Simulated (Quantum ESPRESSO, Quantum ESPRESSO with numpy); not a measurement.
**Carriers in LiBr**

Aim: where do the bands of LiBr have their extrema, how heavy are electrons and holes, and what Seebeck coefficient follows?

Main program and level: Quantum ESPRESSO 7.5; DFT LDA, scalar-relativistic, plane waves, PseudoDojo norm-conserving pseudopotentials.

Report form: the programs' logs are mostly left out.

### 1. Starting point

The structure is cubic, space group Fm-3m (No. 225). Conventional cell: a = 5.501 Å, b = 5.501 Å, c = 5.501 Å, α = 90.00°, β = 90.00°, γ = 90.00°. Nearest to Li lie 6 Br at 2.75 Å. Br has 6 Li at 2.75 Å nearest. Farther neighbours and most contacts between anions are not listed.

### 2. A first look on a coarse mesh

A cheap first run: it tells metal from semiconductor and sets the mesh and the occupations of what follows.

probe.in

```
 &control
    calculation='scf',
    prefix='x',
    outdir='./tmp',
    pseudo_dir='./pseudo',
    tprnfor=.true.,
    tstress=.true.,
    verbosity='high',
 /
 &system
    ibrav=0,
    nat=2,
    ntyp=2,
    ecutwfc=74.0,
    occupations='smearing',
    smearing='gaussian',
    degauss=0.01,
 /
 &electrons
    conv_thr=1.0d-07,
    mixing_beta=0.7,
    electron_maxstep=100,
 /
ATOMIC_SPECIES
 Li      6.9400  Li.upf
 Br     79.9040  Br.upf
CELL_PARAMETERS angstrom
     0.000000000    2.750650000    2.750650000
     2.750650000    0.000000000    2.750650000
     2.750650000    2.750650000    0.000000000
ATOMIC_POSITIONS crystal
 Li     0.000000000   0.000000000   0.000000000
 Br     0.500000000   0.500000000   0.500000000
K_POINTS automatic
 6 6 6 0 0 0
```

Command:

```console
$ OMP_NUM_THREADS=1 mpirun -n 4 pw.x -nk 4 -in probe.in > probe.out
```

Elapsed: 2.9 s, on 4 MPI ranks of Intel Xeon Platinum 8259CL at 2.50GHz (Skylake/Cascade Lake), shared host; peak memory 0.08 GiB.

Numbers from this step:

```
free energy                  : -626.2559 eV
energy per atom              : -313.1280 eV
volume per atom              : 20.81 Å³
pressure                     : -2.835 GPa
gap on the ground-state mesh : 4.643 eV
```

The cell starts stretched (-2.8 GPa), and the mesh shows a gap of 4.64 eV.

### 3. Ground state

The self-consistent density of the unstrained cell, on which its band runs build.

scf.in, as its differences from probe.in of step 2:

```diff
@@ -7,3 +7,2 @@
     tstress=.true.,
-    verbosity='high',
  /
@@ -14,8 +13,7 @@
     ecutwfc=74.0,
-    occupations='smearing',
-    smearing='gaussian',
-    degauss=0.01,
+    occupations='fixed',
+    nbnd=7,
  /
  &electrons
-    conv_thr=1.0d-07,
+    conv_thr=1.0d-12,
     mixing_beta=0.7,
@@ -34,2 +32,2 @@
 K_POINTS automatic
- 6 6 6 0 0 0
+ 8 8 8 0 0 0
```

Command:

```console
$ OMP_NUM_THREADS=1 mpirun -n 4 pw.x -nk 4 -in scf.in > scf.out
```

Wall time 5 s (4 MPI ranks); peak memory 0.08 GiB.

This step gave:

```
free energy                  : -626.2563 eV
energy per atom              : -313.1281 eV
pressure                     : -2.813 GPa
gap on the ground-state mesh : 4.644 eV
```

At this level the gap is 4.64 eV on the k-mesh of the self-consistent run, which can miss the band edges.

### 4. Band mesh and path

A mesh of 20×20×20 points at fixed density shows where the extrema lie and feeds the interpolation.

nscf.in

```
 &control
  verbosity = 'high'
    calculation='nscf',
    prefix='x',
    outdir='./tmp',
    pseudo_dir='./pseudo',
 /
 &system
  nbnd = 13
    ibrav=0,
    nat=2,
    ntyp=2,
    ecutwfc=74.0,
    occupations='fixed',
 /
 &electrons
  diago_full_acc = .true.
  diago_thr_init = 1.0d-9
    conv_thr=1.0d-12,
    mixing_beta=0.7,
    electron_maxstep=100,
 /
ATOMIC_SPECIES
 Li      6.9400  Li.upf
 Br     79.9040  Br.upf
CELL_PARAMETERS angstrom
     0.000000000    2.750650000    2.750650000
     2.750650000    0.000000000    2.750650000
     2.750650000    2.750650000    0.000000000
ATOMIC_POSITIONS crystal
 Li     0.000000000   0.000000000   0.000000000
 Br     0.500000000   0.500000000   0.500000000
K_POINTS automatic
 20 20 20 0 0 0
```

Command:

```console
$ OMP_NUM_THREADS=1 mpirun -n 4 pw.x -nk 4 -in nscf.in > nscf.out
```

It took 35 s on 4 MPI ranks; peak memory 0.08 GiB.

Numbers from this step:

* gap on the band mesh: 4.639 eV

### 5. Locating the extrema

An extremum need not lie on a mesh point. Small steps around each candidate give slope and curvature, and a Newton step moves towards the true extremum.

bands.in

```
 &control
  verbosity = 'high'
    calculation='bands',
    prefix='x',
    outdir='./tmp',
    pseudo_dir='./pseudo',
 /
 &system
  nbnd = 13
    ibrav=0,
    nat=2,
    ntyp=2,
    ecutwfc=74.0,
    occupations='fixed',
 /
 &electrons
  diago_full_acc = .true.
  diago_thr_init = 1.0d-9
    conv_thr=1.0d-12,
    mixing_beta=0.7,
    electron_maxstep=100,
 /
ATOMIC_SPECIES
 Li      6.9400  Li.upf
 Br     79.9040  Br.upf
CELL_PARAMETERS angstrom
     0.000000000    2.750650000    2.750650000
     2.750650000    0.000000000    2.750650000
     2.750650000    2.750650000    0.000000000
ATOMIC_POSITIONS crystal
 Li     0.000000000   0.000000000   0.000000000
 Br     0.500000000   0.500000000   0.500000000
K_POINTS crystal
 19
   0.000000000  0.100000000 -0.100000000 1
   0.000000000  0.121650635 -0.078349365 1
   0.021650635  0.100000000 -0.078349365 1
   0.021650635  0.121650635 -0.100000000 1
   0.015309311  0.115309311 -0.069381378 1
  -0.015309311  0.115309311 -0.100000000 1
   0.015309311  0.130618622 -0.084690689 1
  -0.015309311  0.100000000 -0.084690689 1
   0.030618622  0.115309311 -0.084690689 1
   0.000000000  0.084690689 -0.084690689 1
   0.000000000  0.078349365 -0.121650635 1
  -0.021650635  0.100000000 -0.121650635 1
  -0.021650635  0.078349365 -0.100000000 1
  -0.015309311  0.084690689 -0.130618622 1
   0.015309311  0.084690689 -0.100000000 1
  -0.015309311  0.069381378 -0.115309311 1
   0.015309311  0.100000000 -0.115309311 1
  -0.030618622  0.084690689 -0.115309311 1
   0.000000000  0.115309311 -0.115309311 1
```

Command:

```console
$ OMP_NUM_THREADS=1 mpirun -n 4 pw.x -nk 4 -in bands.in > bands.out
```

It took 3.4 s on 4 MPI ranks; peak memory 0.09 GiB; 13 s of CPU time.

### 6. Search between mesh points

bands.in

```
 &control
  verbosity = 'high'
    calculation='bands',
    prefix='x',
    outdir='./tmp',
    pseudo_dir='./pseudo',
 /
 &system
  nbnd = 13
    ibrav=0,
    nat=2,
    ntyp=2,
    ecutwfc=74.0,
    occupations='fixed',
 /
 &electrons
  diago_full_acc = .true.
  diago_thr_init = 1.0d-9
    conv_thr=1.0d-12,
    mixing_beta=0.7,
    electron_maxstep=100,
 /
ATOMIC_SPECIES
 Li      6.9400  Li.upf
 Br     79.9040  Br.upf
CELL_PARAMETERS angstrom
     0.000000000    2.750650000    2.750650000
     2.750650000    0.000000000    2.750650000
     2.750650000    2.750650000    0.000000000
ATOMIC_POSITIONS crystal
 Li     0.000000000   0.000000000   0.000000000
 Br     0.500000000   0.500000000   0.500000000
K_POINTS crystal
 19
   0.000000000  0.086526173 -0.086526173 1
   0.000000000  0.093743051 -0.079309295 1
   0.007216878  0.086526173 -0.079309295 1
   0.007216878  0.093743051 -0.086526173 1
   0.005103104  0.091629277 -0.076319966 1
  -0.005103104  0.091629277 -0.086526173 1
   0.005103104  0.096732380 -0.081423069 1
  -0.005103104  0.086526173 -0.081423069 1
   0.010206207  0.091629277 -0.081423069 1
   0.000000000  0.081423069 -0.081423069 1
   0.000000000  0.079309295 -0.093743051 1
  -0.007216878  0.086526173 -0.093743051 1
  -0.007216878  0.079309295 -0.086526173 1
  -0.005103104  0.081423069 -0.096732380 1
   0.005103104  0.081423069 -0.086526173 1
  -0.005103104  0.076319966 -0.091629277 1
   0.005103104  0.086526173 -0.091629277 1
  -0.010206207  0.081423069 -0.091629277 1
   0.000000000  0.091629277 -0.091629277 1
```

Run time: 3.6 s. Hardware: 4 MPI ranks; peak memory 0.09 GiB.

### 7. Curvature at the band edges

Central differences along 13 directions give the curvature at each extremum. Two step lengths are used, which the caption names.

bands.in

```
 &control
  verbosity = 'high'
    calculation='bands',
    prefix='x',
    outdir='./tmp',
    pseudo_dir='./pseudo',
 /
 &system
  nbnd = 13
    ibrav=0,
    nat=2,
    ntyp=2,
    ecutwfc=74.0,
    occupations='fixed',
 /
 &electrons
  diago_full_acc = .true.
  diago_thr_init = 1.0d-9
    conv_thr=1.0d-12,
    mixing_beta=0.7,
    electron_maxstep=100,
 /
ATOMIC_SPECIES
 Li      6.9400  Li.upf
 Br     79.9040  Br.upf
CELL_PARAMETERS angstrom
     0.000000000    2.750650000    2.750650000
     2.750650000    0.000000000    2.750650000
     2.750650000    2.750650000    0.000000000
ATOMIC_POSITIONS crystal
 Li     0.000000000   0.000000000   0.000000000
 Br     0.500000000   0.500000000   0.500000000
K_POINTS crystal
 159
   0.000000000  0.000000000  0.000000000 1
   0.000000000  0.003502236  0.003502236 1
   0.003502236  0.000000000  0.003502236 1
   0.003502236  0.003502236  0.000000000 1
   0.002476455  0.002476455  0.004952910 1
  -0.002476455  0.002476455  0.000000000 1
   0.002476455  0.004952910  0.002476455 1
  -0.002476455  0.000000000  0.002476455 1
      [... 151 more points cut here ...]
```

Elapsed: 26 s, on 4 MPI ranks; peak memory 0.09 GiB; 1.7 min of CPU time.

This step gave:

```yaml
gap: 4.637 eV
least_direct_gap_at_the_extrema: 4.644 eV
```

Principal masses from central differences at 0.008 and 0.03 1/Å; none where several bands meet, where no mass tensor could be fitted or where the gap at the point is too small for a parabola; 0.04 and 0.08 1/Å away from Γ, extrapolated to zero step, since the plane-wave count jumps with k. Band extrema:

```csv
band,point,k1,k2,k3,valleys in the zone,degeneracy,E - E_VBM (eV),direct gap there (eV),m1 (m_e),m2 (m_e),m3 (m_e),DOS mass of one valley (m_e),conductivity mass (m_e),non-parabolicity (1/eV)
conduction,Γ,0,0,0,1,1,4.637,4.644,0.337,0.337,0.337,0.337,0.337,-
conduction,L,0,0,0.5,4,1,5.348,5.617,0.276,0.276,1.4,0.474,0.376,-
valence,Γ-K 0.22,0,0.0833,-0.0833,12,1,0,5.29,0.464,1.69,10.1,2,1.05,-
```

Cartesian directions of the cell. Directional masses, by row:

```csv
band,point,branch from the edge,offset from the edge (eV),m along 100 (m_e),m along 010 (m_e),m along 001 (m_e),m along 110 (m_e),m along 101 (m_e),m along 011 (m_e),m along 111 (m_e)
conduction,Γ,1,0,0.337,0.337,0.337,0.337,0.337,0.337,0.337
conduction,L,1,0,0.376,0.376,0.376,0.593,0.276,0.276,0.303
valence,Γ-K 0.22,1,0,1.7,0.887,0.887,1.16,1.16,0.464,0.612
```

The band alignment (eV, zero at the valence-band maximum):

```csv
,energy (eV)
conduction Γ,4.64
conduction L,5.35
valence Γ-K 0.22,0.00
```

The refined gap is 4.637 eV, 7 meV under the value on the ground-state mesh, which misses an extremum.

### 8. Transport from the interpolated bands

Boltzmann transport with one relaxation time: doping only moves the chemical potential, and τ drops out of the Seebeck and Hall coefficients.

This step: DFT LDA, scalar-relativistic, plane waves, PseudoDojo norm-conserving pseudopotentials (Quantum ESPRESSO with numpy post-processing).

This step gave:

```
hole density-of-states mass at 300 K     : 9.09 m_e, all valleys
electron density-of-states mass at 300 K : 0.345 m_e, all valleys; rough where light
gap used                                 : 4.637 eV
```

Rigid bands, constant relaxation time; rows that the mesh does not resolve are left out; x, y and z agree. Transport, by row, the first 40 of 48 rows:

```csv
T (K),"doping (cm^-3, + holes)",mu - E_VBM (eV),S x (uV/K),sigma/tau x (1/(Ω m s)),kappa_e/tau x (W/(m K s)),S² sigma/tau x (W/(m K² s)),"R_H, B along z (cm³/C)",Lorenz number (1e-8 V²/K²),conductivity mass (m_e),minority/majority carriers,mean S with tau ~ 1/DOS (uV/K)
300,-1.00e21,5.408,-31.5,5.36e19,4.12e14,5.33e10,-0.00571,2.57,0.526,9.70e-92,20.1
300,-3.00e20,5.061,-24.8,1.94e19,1.40e14,1.20e10,-0.0205,2.41,0.436,2.20e-85,-10.1
300,-1.00e20,4.852,-48.9,7.28e18,5.10e13,1.74e10,-0.0623,2.34,0.387,2.10e-81,-26.8
300,-3.00e19,4.732,-99.1,2.34e18,1.50e13,2.30e10,-0.208,2.14,0.362,7.40e-79,-73.1
300,-1.00e19,4.672,-170.2,7.96e17,4.73e12,2.31e10,-0.625,1.98,0.354,2.20e-77,-135.8
300,-3.00e18,4.629,-263.9,2.41e17,1.37e12,1.68e10,-2.08,1.89,0.351,3.90e-76,-224
300,-1.00e18,4.597,-355.4,8.05e16,4.49e11,1.02e10,-6.25,1.86,0.35,4.10e-75,-313.6
300,-1.00e17,4.536,-552.5,8.06e15,4.46e10,2.46e9,-62.5,1.84,0.35,4.30e-73,-509.7
300,1.00e17,0.2284,938.6,2.24e15,1.09e10,1.98e9,41.6,1.62,1.26,4.40e-73,905.3
300,1.00e18,0.1689,740.2,2.24e16,1.09e11,1.23e10,4.16,1.62,1.26,4.40e-75,706.9
300,3.00e18,0.1405,645.6,6.73e16,3.27e11,2.80e10,1.39,1.62,1.26,4.80e-76,612.3
300,1.00e19,0.1092,541.9,2.24e17,1.09e12,6.58e10,0.416,1.62,1.26,4.30e-77,508.9
300,3.00e19,0.0805,447.5,6.71e17,3.27e12,1.34e11,0.138,1.63,1.26,4.70e-78,414.9
300,1.00e20,0.0482,344.7,2.22e18,1.09e13,2.64e11,0.0413,1.64,1.27,4.10e-79,313.6
300,3.00e20,0.0165,252.7,6.56e18,3.32e13,4.19e11,0.0136,1.68,1.29,4.00e-80,225.1
300,1.00e21,-0.0265,157.1,2.10e19,1.15e14,5.18e11,0.00392,1.83,1.34,2.30e-81,136.4
600,-1.00e21,5.39,-57.8,5.38e19,8.89e14,1.80e11,-0.00569,2.75,0.524,8.60e-46,26.5
600,-3.00e20,5.053,-50.4,1.92e19,2.73e14,4.86e10,-0.0205,2.37,0.441,1.90e-42,-21
600,-1.00e20,4.841,-93.5,7.14e18,9.28e13,6.25e10,-0.0623,2.16,0.395,3.50e-40,-58.2
600,-3.00e19,4.709,-168.1,2.26e18,2.68e13,6.39e10,-0.208,1.98,0.374,1.50e-38,-128.7
600,-1.00e19,4.629,-252.4,7.68e17,8.69e12,4.89e10,-0.625,1.89,0.367,2.10e-37,-210.3
600,-3.00e18,4.559,-352.3,2.32e17,2.57e12,2.88e10,-2.08,1.85,0.365,2.80e-36,-308.7
600,-1.00e18,4.5,-445.8,7.74e16,8.54e11,1.54e10,-6.25,1.84,0.364,2.60e-35,-401.7
600,-1.00e17,4.379,-643.8,7.75e15,8.52e10,3.21e9,-62.5,1.83,0.364,2.70e-33,-599.3
600,1.00e17,0.5011,1020,2.04e15,2.05e10,2.12e9,38.3,1.68,1.38,2.70e-33,989.1
600,1.00e18,0.382,821.1,2.04e16,2.05e11,1.38e10,3.83,1.68,1.38,2.70e-35,790.7
600,3.00e18,0.3252,726.5,6.12e16,6.16e11,3.23e10,1.28,1.68,1.38,3.00e-36,696
600,1.00e19,0.2629,622.8,2.04e17,2.05e12,7.91e10,0.383,1.68,1.38,2.70e-37,592.3
600,3.00e19,0.2058,528.2,6.12e17,6.16e12,1.71e11,0.128,1.68,1.38,2.90e-38,497.8
600,1.00e20,0.1426,424.8,2.04e18,2.06e13,3.67e11,0.0382,1.69,1.38,2.60e-39,394.6
600,3.00e20,0.083,331.1,6.08e18,6.22e13,6.66e11,0.0127,1.71,1.39,2.70e-40,301.3
600,1.00e21,0.0111,230.9,2.00e19,2.12e14,1.06e12,0.00373,1.77,1.41,2.00e-41,202
900,-1.00e21,5.364,-82.5,5.38e19,1.38e15,3.67e11,-0.00566,2.85,0.523,2.50e-30,20.7
900,-3.00e20,5.039,-79.9,1.88e19,4.25e14,1.20e11,-0.0204,2.5,0.448,5.50e-28,-31.5
900,-1.00e20,4.821,-132.2,6.95e18,1.33e14,1.22e11,-0.0623,2.13,0.405,2.70e-26,-86.5
900,-3.00e19,4.67,-216.8,2.18e18,3.85e13,1.03e11,-0.208,1.96,0.387,6.40e-25,-169.3
900,-1.00e19,4.567,-305.3,7.38e17,1.26e13,6.88e10,-0.625,1.9,0.382,7.20e-24,-256.8
900,-3.00e18,4.467,-406.7,2.23e17,3.76e12,3.68e10,-2.09,1.87,0.38,8.70e-23,-357.7
900,-1.00e18,4.38,-500.8,7.43e16,1.25e12,1.86e10,-6.26,1.87,0.379,8.10e-22,-451.6
900,-1.00e17,4.201,-698.9,7.44e15,1.25e11,3.63e9,-62.6,1.86,0.379,8.20e-20,-649.6
```

Mean of the diagonal. The Seebeck coefficient by p-type doping:

```csv
p-type doping (cm^-3),300 K (μV/K),600 K (μV/K),900 K (μV/K)
1.0e17,939,1020,1067
1.0e18,740,821,868
3.0e18,646,726,774
1.0e19,542,623,670
3.0e19,448,528,575
1.0e20,345,425,472
3.0e20,253,331,378
1.0e21,157,231,276
```

Density of states against energy, zero at the valence-band maximum; read off at these points:

energy (eV), density of states (states/eV/cell) and a bar:
```
    -1.40       1.51 ###############
    -1.20       1.63 #################
    -1.00       2.89 #############################
    -0.80       2.85 #############################
    -0.60       2.86 #############################
    -0.40       2.91 #############################
    -0.34       2.96 ##############################
    -0.20       2.10 #####################
     0.00       0.55 ######
     0.20       0.00 
     0.40       0.00 
     0.60       0.00 
     0.80       0.00 
     1.00       0.00 
     1.20       0.00 
     1.40       0.00 
     1.60       0.00 
     1.80       0.00 
     2.00       0.00 
     2.20       0.00 
     2.40       0.00 
     2.60       0.00 
     2.80       0.00 
     3.00       0.00 
     3.20       0.00 
     3.40       0.00 
     3.60       0.00 
     3.80       0.00 
     4.00       0.00 
     4.20       0.00 
     4.40       0.00 
     4.60       0.00 
     4.80       0.03 
     5.00       0.04 
     5.20       0.06 #
     5.40       0.17 ##
     5.60       0.37 ####
     5.80       0.56 ######
     6.00       0.59 ######
```

Settings: bands on 20×20×20 points, 1607 star functions (5 a point), sums on 120×120×120; no shift of the gap.

The thermal density-of-states mass of electrons, 0.34 mₑ, agrees with 0.34 mₑ from the curvature and the valley count.

### 9. What came out

| Property | Result |
| --- | --- |
| gap | 4.637 eV, indirect |
| valence-band maximum | Γ–K at 0.22 |
| conduction-band minimum | Γ |
| electron masses (mₑ) | 0.337, 0.337, 0.337 |
| hole masses (mₑ) | 0.464, 1.69, 10.1 |
| hole valleys | 12 |
| Seebeck coefficient at 300 K, n-type 1e19 cm⁻³ (x, y, z) | -170, -170, -170 µV/K |
| Seebeck coefficient at 300 K, p-type 1e19 cm⁻³ (x, y, z) | 542, 542, 542 µV/K |

What this shows: LiBr has an indirect gap of 4.64 eV at this level, from Γ–K at 0.22 to Γ, with conductivity masses of 0.34 mₑ (from the curvature) for electrons and 1.1 mₑ for holes. The conduction valley is nearly isotropic. At 1e20 cm⁻³ and 300 K the power factor over τ is larger for holes, by a factor of 15; equal relaxation times are assumed, which favours heavy bands. Between 1e17 and 1e18 cm⁻³ the Seebeck coefficient of holes falls by 198 µV/K, the (k/e) ln 10 = 198 µV/K a decade of a non-degenerate gas. Holes in wide-gap halides tend to trap themselves and hop, and such crystals are hard to dope, so the p-type rows are formal. Semilocal functionals usually give gaps that are too small, and light masses that are too light along with them. Spin–orbit coupling is left out, which can shift and split bands of the heavier elements.

[Launcher and loader lines and one remark on files are left out of these logs.]

[Logs are printed without paths, hosts, clocks, repeated set-up lines and the standing remarks that a program may print on its own settings, such as how far it seeks lower states.]

[Hosts, paths, dates, database ids (printed as entryN), source tags and the programs' standing remarks are cut or masked in the printed files.]
